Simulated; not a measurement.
**Charge state +1 of H_O in Al2O3 (R-3c)**

How does the lattice of Al2O3 (R-3c) respond to H_O at charge +1, and which states lie at the filling edge? The model is a cell of 80 host atoms with 1 O taken out and 1 H put in.

Program: an electronic-structure code. Level of theory: plane-wave PAW DFT, PBE; relaxation and single points of a defect supercell at fixed charge in a uniform background. Results are calculated unless marked as measured.

## Step 1: The starting structure

The cell holds 80 atoms: 32 Al, 47 O and 1 H. Cell: a = 10.361 Å, b = 10.361 Å, c = 10.361 Å, α = 55.3°, β = 55.3°, γ = 55.3°. It derives from Al2O3 (space group R-3c). Nearest the centre at fractional (0.625, 0.278, 0.472): H49 at 0.00 Å, Al2 at 1.87 Å, Al41 at 1.87 Å, Al53 at 1.99 Å, Al54 at 1.99 Å, O16 at 2.55 Å, O80 at 2.55 Å, O18 at 2.65 Å. The cell carries charge +1.

Known beforehand: the electronic dielectric constant, (3.29, 3.29, 3.26), and the static one, (9.66, 9.66, 11.75), from a response run on this crystal (DFPT, PBEsol) at that run's own cell.

The cell's shortest repeat is 9.6 Å.

## Step 2: Relaxation, PBE

Random displacements of about 0.05 Å break the site symmetry at the start, so that the relaxation can reach a distorted minimum if there is one. Forces are taken at the zone centre alone. The cell holds 1 electron fewer than the neutral one, with a uniform background that keeps it neutral on the whole.

qp1.relax_smeared/input.yaml

```yaml
crystal:
  lattice:
    - [4.80788353, 2.77583285, 8.7484142]
    - [-4.80788353, 2.77583285, 8.7484142]
    - [0.0, -5.5516657, 8.7484142]
  atoms:
    - { symbol: Al, position: [0.32394385, 0.32394385, 0.32394385] }
    - { symbol: Al, position: [0.42605615, 0.42605615, 0.42605615] }
    - { symbol: Al, position: [0.07394385, 0.07394385, 0.07394385] }
    - { symbol: Al, position: [0.17605615, 0.17605615, 0.17605615] }
    - { symbol: O, position: [0.22192543, 0.02807457, 0.375] }
    - { symbol: O, position: [0.47192543, 0.125, 0.27807457] }
    - { symbol: O, position: [0.02807457, 0.375, 0.22192543] }
    - { symbol: O, position: [0.375, 0.22192543, 0.02807457] }
    - { symbol: O, position: [0.125, 0.27807457, 0.47192543] }
    - { symbol: O, position: [0.27807457, 0.47192543, 0.125] }
    - { symbol: Al, position: [0.32394385, 0.32394385, 0.82394385] }
    - { symbol: Al, position: [0.42605615, 0.42605615, 0.92605615] }
    - { symbol: Al, position: [0.07394385, 0.07394385, 0.57394385] }
    - { symbol: Al, position: [0.17605615, 0.17605615, 0.67605615] }
    - { symbol: O, position: [0.22192543, 0.02807457, 0.875] }
    - { symbol: O, position: [0.47192543, 0.125, 0.77807457] }
    - { symbol: O, position: [0.02807457, 0.375, 0.72192543] }
    - { symbol: O, position: [0.375, 0.22192543, 0.52807457] }
    - { symbol: O, position: [0.125, 0.27807457, 0.97192543] }
    - { symbol: O, position: [0.27807457, 0.47192543, 0.625] }
    - { symbol: Al, position: [0.32394385, 0.82394385, 0.32394385] }
    - { symbol: Al, position: [0.42605615, 0.92605615, 0.42605615] }
    - { symbol: Al, position: [0.07394385, 0.57394385, 0.07394385] }
    - { symbol: Al, position: [0.17605615, 0.67605615, 0.17605615] }
    - { symbol: O, position: [0.22192543, 0.52807457, 0.375] }
    - { symbol: O, position: [0.47192543, 0.625, 0.27807457] }
    - { symbol: O, position: [0.02807457, 0.875, 0.22192543] }
    - { symbol: O, position: [0.375, 0.72192543, 0.02807457] }
    - { symbol: O, position: [0.125, 0.77807457, 0.47192543] }
    - { symbol: O, position: [0.27807457, 0.97192543, 0.125] }
    - { symbol: Al, position: [0.32394385, 0.82394385, 0.82394385] }
    - { symbol: Al, position: [0.42605615, 0.92605615, 0.92605615] }
    - { symbol: Al, position: [0.07394385, 0.57394385, 0.57394385] }
    - { symbol: Al, position: [0.17605615, 0.67605615, 0.67605615] }
    - { symbol: O, position: [0.22192543, 0.52807457, 0.875] }
    - { symbol: O, position: [0.47192543, 0.625, 0.77807457] }
    - { symbol: O, position: [0.02807457, 0.875, 0.72192543] }
    - { symbol: O, position: [0.375, 0.72192543, 0.52807457] }
    - { symbol: O, position: [0.125, 0.77807457, 0.97192543] }
    - { symbol: O, position: [0.27807457, 0.97192543, 0.625] }
    - { symbol: Al, position: [0.82394385, 0.32394385, 0.32394385] }
    - { symbol: Al, position: [0.92605615, 0.42605615, 0.42605615] }
    - { symbol: Al, position: [0.57394385, 0.07394385, 0.07394385] }
    - { symbol: Al, position: [0.67605615, 0.17605615, 0.17605615] }
    - { symbol: O, position: [0.72192543, 0.02807457, 0.375] }
    - { symbol: O, position: [0.97192543, 0.125, 0.27807457] }
    - { symbol: O, position: [0.52807457, 0.375, 0.22192543] }
    - { symbol: O, position: [0.875, 0.22192543, 0.02807457] }
    - { symbol: H, position: [0.625, 0.27807457, 0.47192543] }
    - { symbol: O, position: [0.77807457, 0.47192543, 0.125] }
    - { symbol: Al, position: [0.82394385, 0.32394385, 0.82394385] }
    - { symbol: Al, position: [0.92605615, 0.42605615, 0.92605615] }
    - { symbol: Al, position: [0.57394385, 0.07394385, 0.57394385] }
    - { symbol: Al, position: [0.67605615, 0.17605615, 0.67605615] }
    - { symbol: O, position: [0.72192543, 0.02807457, 0.875] }
    - { symbol: O, position: [0.97192543, 0.125, 0.77807457] }
    - { symbol: O, position: [0.52807457, 0.375, 0.72192543] }
    - { symbol: O, position: [0.875, 0.22192543, 0.52807457] }
    - { symbol: O, position: [0.625, 0.27807457, 0.97192543] }
    - { symbol: O, position: [0.77807457, 0.47192543, 0.625] }
    - { symbol: Al, position: [0.82394385, 0.82394385, 0.32394385] }
    - { symbol: Al, position: [0.92605615, 0.92605615, 0.42605615] }
    - { symbol: Al, position: [0.57394385, 0.57394385, 0.07394385] }
    - { symbol: Al, position: [0.67605615, 0.67605615, 0.17605615] }
    - { symbol: O, position: [0.72192543, 0.52807457, 0.375] }
    - { symbol: O, position: [0.97192543, 0.625, 0.27807457] }
    - { symbol: O, position: [0.52807457, 0.875, 0.22192543] }
    - { symbol: O, position: [0.875, 0.72192543, 0.02807457] }
    - { symbol: O, position: [0.625, 0.77807457, 0.47192543] }
    - { symbol: O, position: [0.77807457, 0.97192543, 0.125] }
    - { symbol: Al, position: [0.82394385, 0.82394385, 0.82394385] }
    - { symbol: Al, position: [0.92605615, 0.92605615, 0.92605615] }
    - { symbol: Al, position: [0.57394385, 0.57394385, 0.57394385] }
    - { symbol: Al, position: [0.67605615, 0.67605615, 0.67605615] }
    - { symbol: O, position: [0.72192543, 0.52807457, 0.875] }
    - { symbol: O, position: [0.97192543, 0.625, 0.77807457] }
    - { symbol: O, position: [0.52807457, 0.875, 0.72192543] }
    - { symbol: O, position: [0.875, 0.72192543, 0.52807457] }
    - { symbol: O, position: [0.625, 0.77807457, 0.97192543] }
    - { symbol: O, position: [0.77807457, 0.97192543, 0.625] }
  host:
    repeats: [2, 2, 2]
    atoms:
      - { symbol: Al, position: [0.64788771, 0.64788771, 0.64788771] }
      - { symbol: Al, position: [0.85211229, 0.85211229, 0.85211229] }
      # ... 8 more atoms of the perfect host
total_charge: 1
basis:
  ecutwfc: 420
  xc_grid: 2
hamiltonian:
  xc: pbe
  pseudopotentials: { kind: paw, paw: { folder: soft_1 } }
kpoints:
  mp_grid: { grid: [1, 1, 1] }
scf:
  occupations: { method: fermi_dirac, width: 0.01 }
  max_iter: 60
output:
  forces: true
  charged_corrections:
    epsilon: [3.29, 3.29, 3.26]
    static_epsilon: [9.66, 9.66, 11.75]
    defect_position: [0.625, 0.278075, 0.471925]
relax:
  f_tol: 0.01
  max_steps: 80
  random_displacement: { amplitude: 0.05, seed: 3378 }
checkpoint:
  write: "../qp1.relax_smeared.run"
  compress: false
  write_wavefunctions: true
  write_every: 100000
```

On the command line:

```console
dft run input.yaml --threads 4 --pin off --max-ram 7536MiB --backend cpu --events-out ev --progress --plain --runs-dir out
```

Numbers of over 12 decimals in the logs are rounded to 6 here.

Log:

```text
[... repeated set-up lines and file paths are left out, and long positions are rounded to six places ...]
Engine: dft, aarch64-unknown-linux-gnu
Pseudopotentials: kind: paw
Pseudopotential: Al, paw, valence charge 3, recommended cutoff 420 eV (normal), soft_1/Al.paw
Pseudopotential: O, paw, valence charge 6, recommended cutoff 420 eV (normal), soft_1/O.paw
Pseudopotential: H, paw, valence charge 1, recommended cutoff 420 eV (normal), soft_1/H.paw
Functional definition: PBE
  parameter kappa = 0.804
  parameter beta = 0.066725
  exchange = pbe_x(kappa = kappa, mu = beta*pi^2/3)
  correlation = pbe_c(beta = beta)
Crystal: 80 atoms, lattice volume = 700.532 Å³
Basis set: ecut = 420 eV, 13721 PW (Γ), exchange–correlation on 144×144×144 points (8 copies of the dense FFT grid, shifted against one another)
Bands: 269, of which v1, the nominal top of the filled ones, is band 189 counted from 1 (188 counted from 0)
Symmetry: 1 space group operations
k-points: 1
Non-local potential: Al, projectors of the file, l = 0: 2, l = 1: 2, l = 2: 1
Non-local potential: O, projectors of the file, l = 0: 2, l = 1: 2, l = 2: 1
Non-local potential: H, projectors of the file, l = 0: 2, l = 1: 1
PAW form: soft (Blöchl's): semilocal exchange-correlation on the pseudo side does not see the compensation charge
PAW one-centre angular grid: Al, 110 points (default); XC on 64 Gauss nodes
PAW one-centre angular grid: O, 110 points (default); XC on 64 Gauss nodes
PAW one-centre angular grid: H, 110 points (default); XC on 64 Gauss nodes
Initial density: superposition of atomic densities (chi_scale 0.1, normalization cell, long waves kept (reshape's long-wave potential 0.27 eV rms))
Initial wavefunctions: pseudopotential atomic-orbital guess
Functional: x = pbe(κ = 0.804, μ = 0.219515), c = pbe(β = 0.066725)
SCF iter   1: F=—  HF=-44041.197374 eV  |F-HF|=—  |Δ(HF+E_count)|=         —  Δρ=1.32e-1  dr2=1.15e2  ethr=3.10e-3  ⟨swp⟩=6.0  Hψ=1161  notcnv=0  defer=40
preconditioner: auto → Resta (q_TF=auto, 2.462 Å⁻¹)  ε∞=3.3  [insulator: Δε(μ)=6.453 eV  Ē_g=17.973 eV  σ=0.010 eV  W_gap=1.00  n_scr=174 (ndim 8)  ℏωp=27.3 eV  f_vac=0.000  D(μ)=0.00/eV (n_scr^D=0)  ε∞_Penn≈3.3]
SCF iter   2: F=—  HF=-44011.138053 eV  |F-HF|=—  |Δ(HF+E_count)|=    3.01e1  Δρ=4.38e-2  dr2=6.56e0  ethr=3.10e-3  ⟨swp⟩=3.0  Hψ=507  notcnv=0  defer=76
SCF iter   3: F=—  HF=-44010.283707 eV  |F-HF|=—  |Δ(HF+E_count)|=   8.54e-1  Δρ=2.23e-2  dr2=2.03e0  ethr=1.73e-3  ⟨swp⟩=2.0  Hψ=314  notcnv=0  defer=76
SCF iter   4: F=—  HF=-44010.231688 eV  |F-HF|=—  |Δ(HF+E_count)|=   5.20e-2  Δρ=2.14e-3  dr2=1.90e-2  ethr=5.37e-4  ⟨swp⟩=2.0  Hψ=339  notcnv=0  defer=76
SCF iter   5: F=—  HF=-44010.241188 eV  |F-HF|=—  |Δ(HF+E_count)|=   9.50e-3  Δρ=1.22e-3  dr2=7.01e-3  ethr=5.02e-6  ⟨swp⟩=2.0  Hψ=386  notcnv=0  defer=76
SCF iter   6: F=—  HF=-44010.242030 eV  |F-HF|=—  |Δ(HF+E_count)|=   8.42e-4  Δρ=3.08e-4  dr2=5.76e-4  ethr=1.85e-6  ⟨swp⟩=2.0  Hψ=362  notcnv=0  defer=76
SCF iter   7: F=—  HF=-44010.242917 eV  |F-HF|=—  |Δ(HF+E_count)|=   8.87e-4  Δρ=1.23e-4  dr2=8.44e-5  ethr=1.52e-7  ⟨swp⟩=2.0  Hψ=365  notcnv=0  defer=76
SCF iter   8: F=—  HF=-44010.242931 eV  |F-HF|=—  |Δ(HF+E_count)|=   1.39e-5  Δρ=3.84e-5  dr2=7.92e-6  ethr=2.23e-8  ⟨swp⟩=2.0  Hψ=377  notcnv=0  defer=76
SCF iter   9: F=-44010.242931 eV  HF=-44010.242931 eV  |F-HF|=2.93e-8  |Δ(HF+E_count)|=   4.94e-7  Δρ=5.93e-6  dr2=2.05e-7  ethr=6.61e-10  ⟨swp⟩=4.0  Hψ=758  notcnv=0
SCF 1 converged in 9 iterations: F = -44010.242931 eV  dr2 = 2.05e-7
  greatest PAW one-centre occupation: 0.859 electrons in one spin orbital (limit 2), on the O atom at site 17 (counted from 0), in its partial waves of l = 0
relax step   1: F+E_penalty+E_count = -44010.24293102 eV  Δ(F+E_penalty+E_count) = +0.000e0 eV  max|allowed force component| = 2.618e0 eV/Å  Δτ_max = 0.0000 Å  (9 SCF iters, dr2 threshold 2.50e-6 eV, accepted)
[... the SCF cycles and remarks between the steps are left out from here to the last step ...]
relax step   2: F+E_penalty+E_count = -44012.19123037 eV  Δ(F+E_penalty+E_count) = -1.948e0 eV  max|allowed force component| = 1.012e0 eV/Å  Δτ_max = 0.1169 Å  (6 SCF iters, dr2 threshold 1.00e-4 eV, accepted)
relax step   3: F+E_penalty+E_count = -44012.78353559 eV  Δ(F+E_penalty+E_count) = -5.923e-1 eV  max|allowed force component| = 6.955e-1 eV/Å  Δτ_max = 0.2000 Å  (5 SCF iters, dr2 threshold 6.40e-5 eV, accepted)
relax step   4: F+E_penalty+E_count = -44012.92229502 eV  Δ(F+E_penalty+E_count) = -1.388e-1 eV  max|allowed force component| = 1.087e-1 eV/Å  Δτ_max = 0.2000 Å  (5 SCF iters, dr2 threshold 7.23e-5 eV, accepted)
relax step   5: F+E_penalty+E_count = -44012.92812692 eV  Δ(F+E_penalty+E_count) = -5.832e-3 eV  max|allowed force component| = 2.447e-2 eV/Å  Δτ_max = 0.0318 Å  (5 SCF iters, dr2 threshold 7.38e-7 eV, accepted)
SCF iter   1: F=—  HF=-44012.928314 eV  |F-HF|=—  |Δ(HF+E_count)|=         —  Δρ=2.51e-4  dr2=4.00e-4  ethr=1.76e-6  ⟨swp⟩=5.0  Hψ=629  notcnv=0  defer=76
SCF iter   2: F=—  HF=-44012.928227 eV  |F-HF|=—  |Δ(HF+E_count)|=   8.69e-5  Δρ=1.31e-4  dr2=1.10e-4  ethr=1.06e-7  ⟨swp⟩=1.0  Hψ=310  notcnv=0  defer=76
SCF iter   3: F=—  HF=-44012.928184 eV  |F-HF|=—  |Δ(HF+E_count)|=   4.30e-5  Δρ=4.20e-5  dr2=8.64e-6  ethr=2.90e-8  ⟨swp⟩=2.0  Hψ=334  notcnv=0  defer=76
SCF iter   4: F=—  HF=-44012.928723 eV  |F-HF|=—  |Δ(HF+E_count)|=   5.39e-4  Δρ=1.09e-5  dr2=5.14e-7  ethr=2.29e-9  ⟨swp⟩=2.0  Hψ=381  notcnv=0  defer=76
SCF iter   5: F=-44012.928723 eV  HF=-44012.928723 eV  |F-HF|=3.35e-9  |Δ(HF+E_count)|=   3.54e-8  Δρ=2.07e-6  dr2=2.37e-8  ethr=2.65e-11  ⟨swp⟩=4.0  Hψ=758  notcnv=0
SCF 6 converged in 5 iterations: F = -44012.928723 eV  dr2 = 2.37e-8
relax step   6: F+E_penalty+E_count = -44012.92872301 eV  Δ(F+E_penalty+E_count) = -5.961e-4 eV  max|allowed force component| = 6.368e-3 eV/Å  Δτ_max = 0.0048 Å  (5 SCF iters, accepted)
NSCF: frozen V_eff on 1 k-points
the band table was solved once a step of the walk had ended and its energy, with any forces and stress, was formed, with the checks that follow a solve (1297 applications of the Hamiltonian). They found nothing against the state; [...]
SCF converged after 5 iterations
Free energy (F): -44012.928723 eV
Harris-Foulkes:  -44012.928723 eV  (|F-HF|=3.35e-9)
Internal energy: -44012.928723 eV  (E = F + TS)
E sigma→0 (E₀):  -44012.928723 eV
Fermi energy:    10.231941 eV
--- Per-component energies (eV) ---
  E_band       = 376.836541
  E_kinetic    = 8917.271439
  E_local      = -15904.238333  (includes V_loc(G=0)·N_el)
  E_nonlocal   = 2746.690186
  E_hartree    = 6067.931339
  E_xc         = -4652.864550
  E_vxc        = -5339.706450  (∫ρ·V_xc dr)
  E_paw        = -22692.611374  (= ΣΔE_a)
  E_vpaw       = -2179.079800  (= ΣTr[D̂ρ^β])
  E_aug_tail   = 0.036141  (compensation charges beyond the density's cutoff)
  E_ewald      = -18495.143571
  E_smearing   = -0.000000  (= −TS)
  E_closure    = -0.000000  (closes the sum)
  E_deformation_potential = 18.042806  (in the stress; not in F)
  Σ components = -44012.928723   (vs F -44012.928723, Δ=0.00e0)
--- Forces (eV/Å), atoms counted from 1 ---
  atom   1  Al    -0.00102979     0.00024757    -0.00357769
  atom   2  Al    -0.00118416    -0.00231731     0.00235612
  [... 13 atoms left out ...]
  atom  16  O      0.00076014     0.00096672    -0.00047786
  [... 1 atom left out ...]
  atom  18  O      0.00281946     0.00355514     0.00593249
  [... 22 atoms left out ...]
  atom  41  Al    -0.00069568    -0.00312338    -0.00140954
  [... 7 atoms left out ...]
  atom  49  H     -0.00074020     0.00046752    -0.00154904
  [... 3 atoms left out ...]
  atom  53  Al    -0.00057863    -0.00290077     0.00075849
  atom  54  Al     0.00362211     0.00009620    -0.00305056
  [... 3 atoms left out ...]
  atom  58  O     -0.00257901    -0.00045473    -0.00636840
  [... 6 atoms left out ...]
  atom  65  O      0.00182493    -0.00209040    -0.00435201
  [... 14 atoms left out ...]
  atom  80  O     -0.00231325     0.00363082    -0.00063940
  max |Σ_I F_I| component: 1.19e-5 eV/Å
--- Charged-cell corrections in eV (Makov–Payne, q = +1.000 e, ε = [9.660, 9.660, 11.750]) ---
  F (periodic)     = -44012.928723  (uncorrected; the corrections below are reported, never added to it)
  E_corr1          = +0.227064  (monopole, q²α_M/2ε̄L, of the cell on which ε is isotropic)
  F Makov-Payne    = -44012.701659  (F + E_corr1; no measured alignment; for a localised charge, not one spread in a band: unchecked)
  no potential alignment in this run, which stands beside a crystal: run the host's input off dft write-host-input, and read the two finished runs by dft place-levels (neither reads a slab, a wire or a sheet, whose cell leaves a vacuum)
--- Band table (eV) ---
  k-point 0: bands = ["-11.7097", "-10.8278", "-10.7592", "-10.7274", [... 261 left out ...] "20.1105", "20.1209", "20.1312", "20.1591"]
--- Relaxed structure (6 steps of the walk, 6 accepted, 0 SCFs on fresh bases) ---
  F+E_penalty+E_count = -44012.92872301 eV   max|allowed force component| = 6.368e-3 eV/Å
  atoms:
    - { symbol: Al, position: [0.322466, 0.323173, 0.322098] }
    - { symbol: Al, position: [0.414633, 0.433524, 0.421669] }
    [... 13 atoms left out ...]
    - { symbol: O, position: [0.475473, 0.127961, 0.770109] }
    [... 1 atom left out ...]
    - { symbol: O, position: [0.377289, 0.223028, 0.527106] }
    [... 22 atoms left out ...]
    - { symbol: Al, position: [0.834353, 0.328427, 0.316556] }
    [... 7 atoms left out ...]
    - { symbol: H, position: [0.624507, 0.290499, 0.459628] }
    [... 3 atoms left out ...]
    - { symbol: Al, position: [0.569472, 0.063768, 0.580280] }
    - { symbol: Al, position: [0.679483, 0.169848, 0.686333] }
    [... 3 atoms left out ...]
    - { symbol: O, position: [0.871656, 0.223029, 0.527076] }
    [... 6 atoms left out ...]
    - { symbol: O, position: [0.721561, 0.526579, 0.374485] }
    [... 14 atoms left out ...]
    - { symbol: O, position: [0.773476, 0.979978, 0.622169] }
```

The job ended after 54 s (4 threads of Arm Neoverse N1, shared host; peak memory 0.94 GiB).

The steps of the relaxation:

```tsv
step	energy less that of the first step (eV)	largest force component (eV/Å)
1	0.0000	2.6177
2	-1.9483	1.0122
3	-2.5406	0.6955
4	-2.6794	0.1087
5	-2.6852	0.0245
6	-2.6858	0.0064
```

The atoms that moved most (Å, from the sites as typed, ahead of the random displacement, the mean shift of all atoms taken out):

```tsv
atom	dx	dy	dz	length
H49	-0.058	0.100	0.000	0.116
Al41	0.033	0.081	0.069	0.112
Al2	-0.086	0.012	-0.069	0.111
Al54	0.051	-0.066	0.069	0.108
Al53	0.032	-0.077	-0.069	0.108
O16	0.007	0.061	-0.009	0.062
O80	-0.056	0.024	0.009	0.062
O45	-0.040	-0.006	0.039	0.056
```

The largest force component ends at 0.0064 eV/Å, within the tolerance of 0.01 eV/Å. The energy fell by 2.69 eV, counted from the randomly displaced start.

Neighbours of H49 at the end:

```tsv
atom	distance (Å)
Al41	1.928
Al2	1.929
Al54	2.185
Al53	2.185
O16	2.589
O80	2.589
O58	2.642
O18	2.642
O65	2.666
O47	2.666
```

[end of part 1 of 2]

[Logs are printed without paths, hosts, clocks, repeated set-up lines and the standing remarks that a program may print on its own settings, such as how far it seeks lower states.]

[Hosts, paths, dates, database ids (printed as entryN), source tags and the programs' standing remarks are cut or masked in the printed files.]

[A defect's name tells the site on which it was built; relaxed atoms can leave that site.]

[For some hosts the program warned that the k-mesh of the response run may be too coarse for force constants and the static dielectric constant; such warnings are not shown here.]
